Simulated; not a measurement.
# Charge state −1 of Be_Ga in GaN (F-43m), part 2 of 2

Wanted: the geometry of Be_Ga at charge −1 in GaN (F-43m), and the states that it brings. We take a cell of 54 host atoms with 1 Ga taken out and 1 Be put in.

Plane-wave PAW DFT, r2SCAN; relaxation and single points of a defect supercell at fixed charge in a uniform background.

So far: The starting structure; Relaxation, r2SCAN.

## (3) Levels and charges at this geometry

Level of this step: plane-wave PAW DFT, r2SCAN; single point of a charged defect supercell on the structure relaxed with r2SCAN; PAW set soft_1.

This run also reports how far each state near the gap is spread.

Contents of qm1.point/input.yaml:

```yaml
crystal:
  checkpoint: "../qm1.relax.run"
  host: checkpoint
total_charge: -1
basis:
  ecutwfc: 500
  xc_grid: 2
hamiltonian:
  xc: r2scan
  pseudopotentials: { kind: paw, paw: { folder: soft_1 } }
kpoints:
  mp_grid: { grid: [2, 2, 2], shift: [0.5, 0.5, 0.5] }
scf:
  occupations: { method: fixed }
  max_iter: 100
output:
  forces: true
  eigenvalues: true
  charged_corrections:
    epsilon: 6.0
    static_epsilon: 10.56
    defect_position: [0.333333, 0.666667, 0.666667]
  eigenstates: { localisation: true }
  populations: true
  band_densities: [{ bands: [v1, v1] }, { bands: [c1, c1] }]
  write_density: true
  write_potential: true
  volumetric_format: npy
checkpoint:
  read: "../qm1.relax.run"
  write: "../qm1.point.run"
  compress: false
  write_wavefunctions: false
  write_every: 100000
```

The run is started by

```bash
$ dft run input.yaml --threads 4 --pin off --max-ram 15073MiB --backend cpu --events-out ev --progress --plain --runs-dir out
```

Numbers of over 12 decimals in the logs are rounded to 6 here.

The program printed:

```text
[...]
Warning: at least one further symmetry operation maps every atom of the structure, as the run holds it, onto an atom to within 3.68e-5 (fractional), and is not used: no operation is sought that the atoms, as the run holds them, miss by more than 2.00e-5, [...]
crystal.checkpoint: the structure is that of <dir>, a `relax` run, at its step 4: its result, under r2scan at a charge of -1 e; 54 atoms read, 0 with a starting moment; crystal.structure_sha256 for this input is
[...]
Crystal: 54 atoms, lattice volume = 614.353 Å³
Basis set: ecut = 500 eV, 15593 PW (Γ), exchange–correlation on 144×144×144 points (8 copies of the dense FFT grid, shifted against one another)
Bands: 292, of which v1, the nominal top of the filled ones, is band 238 counted from 1 (237 counted from 0)
Symmetry: 1 space group operations
[...]
k-points: 4 of 8 (time reversal used)
[...]
Stability of the state it starts from, as read at its close in the unpolarized treatment: not read negative (Ritz values of 1 − χ₀K, real part plus size of imaginary part, from 1.1 to 1.3, by its mixing steps under no symmetry)
[...]
SCF iter   1: F=—  HF=-109054.811619 eV  |F-HF|=—  |Δ(HF+E_count)|=         —  Δρ=1.12e-6  dr2=6.85e-9  dr2_τ=2.07e-10  ethr=4.56e-12  ⟨swp⟩=3.0  Hψ=2875  notcnv=0
[...]
SCF iter   2: F=-109054.811619 eV  HF=-109054.811619 eV  |F-HF|=9.60e-10  |Δ(HF+E_count)|=   2.07e-9  Δρ=7.27e-7  dr2=2.97e-9  dr2_τ=4.31e-11  ethr=1.44e-12  ⟨swp⟩=5.0  Hψ=4989  notcnv=0
SCF 1 converged in 2 iterations: F = -109054.811619 eV  dr2 = 2.97e-9
[...]
SCF converged after 2 iterations
Free energy (F): -109054.811619 eV
[...]
Internal energy: -109054.811619 eV  (E = F + TS)
E sigma→0 (E₀):  -109054.811619 eV
Fermi energy:    9.176634 eV
[...]
--- Forces (eV/Å), atoms counted from 1 ---
  atom   1  Ga    -0.00035088     0.00033877     0.00036136
  atom   2  N      0.00105417    -0.00032333    -0.00040356
  [... 2 atoms left out ...]
  atom   5  Ga    -0.00089254     0.00053869    -0.00055679
  [... 7 atoms left out ...]
  atom  13  Ga    -0.00085623    -0.00014852     0.00052553
  [... 3 atoms left out ...]
  atom  17  Ga    -0.00012547    -0.00087026    -0.00064259
  atom  18  N      0.00625213    -0.00192651    -0.00201025
  [... 6 atoms left out ...]
  atom  25  Ga    -0.00089884    -0.00066797     0.00058482
  [... 3 atoms left out ...]
  atom  29  Ga    -0.00055839     0.00017811    -0.00129226
  atom  30  N     -0.00222356     0.00662979    -0.00196043
  [... 3 atoms left out ...]
  atom  34  N     -0.00263224    -0.00312770     0.00726046
  atom  35  Be    -0.00305558    -0.00251097    -0.00286112
  atom  36  N      0.00185645     0.00147743     0.00204475
  [... 18 atoms left out ...]
  max |Σ_I F_I| component: 2.26e-3 eV/Å
--- Charged-cell corrections in eV (Makov–Payne, q = -1.000 e, ε = 6.000 of the electrons, 10.560 with the ions) ---
[...]
E_corr1          = +0.407697  (monopole, q²α_M/2εL)
  F Makov-Payne    = n/a  (the rows are of the electrons' constant alone; dft place-levels tells what screens the charge)
[...]
--- Band table (eV) ---
[...]
[... further k-points left out ...]
--- Löwdin populations: 54 sites ---
  site symbol       q [e]
     0     Ga     12.1799
     1      N      5.8150
  [... 2 atoms left out ...]
     4     Ga     12.1950
  [... 7 atoms left out ...]
    12     Ga     12.1950
  [... 3 atoms left out ...]
    16     Ga     12.1951
    17      N      5.9762
  [... 6 atoms left out ...]
    24     Ga     12.1950
  [... 3 atoms left out ...]
    28     Ga     12.1951
    29      N      5.9763
  [... 3 atoms left out ...]
    33      N      5.9763
    34     Be      0.4383
    35      N      5.9764
  [... 18 atoms left out ...]
  spilling = 0.002135 (of n_electrons = 476.000000)
--- Band densities, each state counted as filled ---
  window                                       electrons  max residual (eV)  cut levels
  bands: [v1, v1]                               2.000000             1.3e-9           1
  bands: [c1, c1]                               2.000000             7.4e-6           0
```

Wall time 47 s (4 threads of Arm Neoverse V2, shared host); peak memory 4.2 GiB.

From eigenstates.tsv, first k-point; energies on the run's zero. The participation number counts the atoms that a state is spread over, of 54; bands count from 0.

| spin | band | energy (eV) | occupation | participation | largest share on | share |
| --- | --- | --- | --- | --- | --- | --- |
| both | 232 | 8.479 | 2.00 | 28.2 | N18 | 0.07 |
| both | 233 | 8.508 | 2.00 | 19.2 | N36 | 0.15 |
| both | 234 | 8.714 | 2.00 | 35.8 | N36 | 0.05 |
| both | 235 | 8.714 | 2.00 | 35.8 | N36 | 0.05 |
| both | 236 | 9.177 | 2.00 | 32.5 | N34 | 0.06 |
| both | 237 | 9.177 | 2.00 | 32.5 | N18 | 0.06 |
| both | 238 | 12.053 | 0.00 | 53.0 | N2 | 0.02 |
| both | 239 | 13.775 | 0.00 | 52.7 | N38 | 0.02 |
| both | 240 | 13.803 | 0.00 | 50.2 | Ga49 | 0.03 |
| both | 241 | 13.803 | 0.00 | 50.2 | Ga19 | 0.03 |
| both | 242 | 13.876 | 0.00 | 49.8 | Ga37 | 0.03 |

Under r2SCAN at the first k-point of a 2×2×2 shifted mesh, the highest filled state is spread over 32 of 54 atoms, and the lowest empty one, 2.88 eV above it, is spread over 53 of 54 atoms.

Löwdin populations of the atoms near the centre, and their excess over far atoms of the same element, which can also hold differences between inequivalent host sites (the log counts sites from 0):

```
atom  distance from the centre (Å)  electrons  excess
Be35                          0.01      0.438       -
 N18                          1.83      5.976   0.161
 N30                          1.84      5.976   0.161
 N36                          1.84      5.976   0.161
 N34                          1.84      5.976   0.161
Ga13                          3.13     12.195   0.014
Ga17                          3.13     12.195   0.014
 Ga5                          3.13     12.195   0.014
```

Smooth density of the highest filled band in the ac plane at fractional y = 0.667, through the centre, with atoms of Ga and Be within 0.45 Å of it.

Ten steps, logarithmic in the rise over the least value, from '_' (0.00 × 1e-2 Å⁻³) to '@' (3.62 × 1e-2 Å⁻³), each cell a mean:
```
%%##==....::::..++%%**--..::::::..==##**--__::--::..==
--====::..____..::--==--::________..::--::..______..::
++****++--....::==++**++==::..__..::======--..____..--
++##%%##++--....==**##%%##++::..__::==******==::__..--
==**%%@@%%**==..::++##@@@@##++--....--++##%%**==::....
..==**@@@@%%**==..::++%%@@%%##==--::..--**%%%%**==::..
==__--##@@@@##**--....==##%%##++==**--__--**####++--++
%%++..--**##**++--::....==****++==%%%%==..--++++==--##
##**--..--====--::----::..--==--::++##**--__::----..==
::--::..__......--++**++::..........::----..____..__..
==++==--..____::==##%%##**--..____::==++==--..____..::
==****++--..__..==##@@@@%%**--..__::==****++--::____::
--++####**==::__..++##@@@@%%++--....--++####**==::....
..--++####++--::::..==**%%%%##++--::__::++####**==::::
--__::++****==--**==__--**####++==**--__::++****==--++
%%==..::====----##%%++..--++++++==%%%%==..::==++==--##
##**--....::::..==##**--..::----::==##**--__..::::..==
::----::________..----::..__........::----::________..
==++++--::____..--++++++==::____..::==++++==::____..::
++**##**==::__..--++####**==::__..::++**##**==::____::
--++####**==::__..==**%%%%**==::__..==**##%%**==::....
..::++####++--::::..--**####++--::....--++####**==::::
--__::++****==--++--__::++****==--++--__::++##**++--++
%%==..::====----##%%==..::====----##%%==..--++++==--##
```
Columns run along a (9.5 Å), rows up along c (9.5 Å). Atoms in or near the plane, at fractional coordinates: Ga at (0.00, 0.99), Ga at (0.00, 0.33), Ga at (0.00, 0.67), Ga at (0.33, 0.99), Ga at (0.33, 0.34), Be at (0.33, 0.67), Ga at (0.67, 0.00), Ga at (0.66, 0.34), Ga at (0.66, 0.67).

Smooth density of the lowest empty band in the ac plane at fractional y = 0.667, through the centre, with atoms of Ga and Be within 0.45 Å of it.

Values in units of 1e-3 Å⁻³, 13 rows by 16 columns, each cell a mean:
```
-2.1  3.2  2.4  1.8  2.8 -1.6  2.4  3.8  2.7  3.9  1.6  0.6  5.2  3.2  3.1  3.0
 0.8  1.6  1.8  1.9  1.9  1.4  1.4  1.5  2.8  3.6  2.2  1.5  2.0  2.8  3.6  2.3
 0.8  4.8  3.9  1.4  1.4  1.2  3.5  5.0  1.0  3.4  2.7  1.9  7.1  2.2  2.7  3.4
 0.4  1.6  3.0  1.9  1.3  1.2  1.6  3.2  1.7  2.2  0.0  1.9  2.7  2.4  1.7  1.7
-5.1  2.9  1.8  1.2  1.1  0.7  1.2  1.3  1.3  2.4 -3.7  0.4  4.1  2.1  2.6  2.2
 1.9  1.9  2.2  1.9  1.3  1.3  1.7  1.3  1.7  2.3  2.1  1.8  2.8  3.3  3.5  3.1
 1.0  3.8  2.1  1.6  2.4  1.3  3.2  3.6  1.5  2.5  1.5  1.7  3.9  1.4  3.1  2.9
 1.9  2.8  4.2  1.2  2.9  1.9  1.7  4.7  1.8  2.4  2.4  1.5  4.2  2.8  1.8  3.6
-6.1  2.8  1.4  1.4  2.7 -7.6  1.7  1.5  0.8  2.3 -6.5  0.1  2.8  1.2  1.9 -0.9
 1.6  3.3  3.6  3.2  3.8  2.8  2.6  3.7  3.2  3.5  3.1  2.6  4.4  3.7  3.4  3.5
 0.9  2.2  1.5  2.9  3.3  1.3  2.1  1.9  2.4  3.9  1.9  1.4  2.5  1.9  3.6  2.7
 1.7  4.3  4.6  1.6  4.6  2.8  3.0  7.3  1.9  4.0  4.2  1.7  7.1  3.2  2.7  5.0
-2.5  1.7  1.5  1.1  2.2 -3.8  2.1  1.7  1.3  2.8 -5.4  0.6  1.9  1.4  1.8  0.5
```
Columns run along a (9.5 Å), rows up along c (9.5 Å). Atoms in or near the plane, at fractional coordinates: Ga at (0.00, 0.99), Ga at (0.00, 0.33), Ga at (0.00, 0.67), Ga at (0.33, 0.99), Ga at (0.33, 0.34), Be at (0.33, 0.67), Ga at (0.67, 0.00), Ga at (0.66, 0.34), Ga at (0.66, 0.67).

Electrostatic potential energy in the ac plane at fractional y = 0.667, through the centre, with atoms of Ga and Be within 0.45 Å of it. With pseudopotentials it is smooth inside the atoms' cores, unlike the true potential.

Ten even steps from '_' (-6 eV) to '@' (50 eV), each cell a mean:
```
@@%%--..::::::..**@@%%::..::::::..++@@%%::..::--::..**
--==::..::--::::..--==::..::--::::..----....::--::::..
........::------::........::----::::......::::----::::
::::::::------------::::::::--::::--::::::::----::::--
::::..__::----::----::__..::::::::::::::....::::::::::
..::..____::::....::::____..::........::..__..::......
++::..::..::::______..::..::::..==##==..::::::::..--##
@@##::::----::________..----::..++@@@@++..::--::..--@@
@@%%--..::----..________::----::..**@@##::..::--::..++
::--....::----::::____..::----::::..----....::----::..
......::::--------::::::::------::::......::::------::
::::::::::--::------::::::------::--::::::::----::::--
::::....::::::..::::::____::::::..::::::....::::::::::
..::..__..::........::..__..::........::..__..::......
++....::::::..==##**::..::::::..++%%++..::::::::..==##
@@**..::::::..--@@@@**..::::::..==@@@@++..::::::..==@@
@@%%::..::--::..++@@%%::..::::::..**@@##::..::--::..++
----....::--::::..::--....::--::::..::--....::--::::..
......::::------::::....::::----::::......::::------::
::::::::------------::::::----::::--::::::::----------
::::....::::::::::::::....::::::::::::::..__::::::::::
..::..__..::........::..__..::........::..__..::......
==....::::::..--**==..::::::::..==##++....::::::..--**
@@**..::::::..==@@@@++..::::::..==@@@@**..::::::..--@@
```
Columns run along a (9.5 Å; values clipped at the 3rd and 97th percentile), rows up along c (9.5 Å). Atoms in or near the plane, at fractional coordinates: Ga at (0.00, 0.99), Ga at (0.00, 0.33), Ga at (0.00, 0.67), Ga at (0.33, 0.99), Ga at (0.33, 0.34), Be at (0.33, 0.67), Ga at (0.67, 0.00), Ga at (0.66, 0.34), Ga at (0.66, 0.67).

From the caveats of place-levels on the r2SCAN run of this state at a 2×2×2 shifted mesh, each cut to its opening words:

- charge −1: it parts from the run at its places by a charge that spreads by about 2.7 Å along one vector (1.3 Å or more is wide), by its potential at epsilon 6, taken for [...]

## (4) Summary of results

```
charge                                                                 : −1
total moment                                                           : none, the run has no spin polarisation
energy gained in the first finished relaxation of this state as set up : 1.82 eV, from the randomly displaced start
largest displacement from the ideal sites                              : 0.11 Å
neighbours of Be35                                                     : N 1.84, N 1.84, N 1.84, N 1.84, Ga 3.13, Ga 3.13, Ga 3.13, Ga 3.13, Ga 3.13, Ga 3.13, Ga 3.13, Ga 3.13, Ga 3.13, Ga 3.13 Å
move of Be35 off its site                                              : 0.00 Å
highest filled state at the first k-point                              : spread over 32 of 54 atoms
lowest empty state at the first k-point                                : 2.88 eV above it, spread over 53 of 54 atoms
```

In words: At charge −1 the cell relaxes by 1.82 eV from its start (a figure that depends in part on that start) in its first finished relaxation; after the last one (r2SCAN) atoms stand up to 0.11 Å from the ideal sites; at the first k-point the highest filled state is spread over 32 of 54 atoms and the lowest empty one lies 2.88 eV above it. place-levels (r2SCAN) holds charge −1 at 0 μB, and puts (0/−1) at 0.07 eV above the valence top, with a gap of 2.17 eV. The energy fell by 1.819 eV from the randomly displaced start; against the sites as typed, N34 ends farthest off, by 0.11 Å, once the mean shift is taken out. Against a neutral run at the same places, place-levels reads the difference in charge as wide (2.65 Å where it is widest against the cell, wide from 1.35 Å); the carrier so read can be that of either run. Limits: r2SCAN makes the gap too small and tends to spread out bound carriers.

[Logs are printed without paths, hosts, clocks, repeated set-up lines and the standing remarks that a program may print on its own settings, such as how far it seeks lower states.]

[Hosts, paths, dates, database ids (printed as entryN), source tags and the programs' standing remarks are cut or masked in the printed files.]

[A defect's name tells the site on which it was built; relaxed atoms can leave that site.]

[For some hosts the program warned that the k-mesh of the response run may be too coarse for force constants and the static dielectric constant; such warnings are not shown here.]
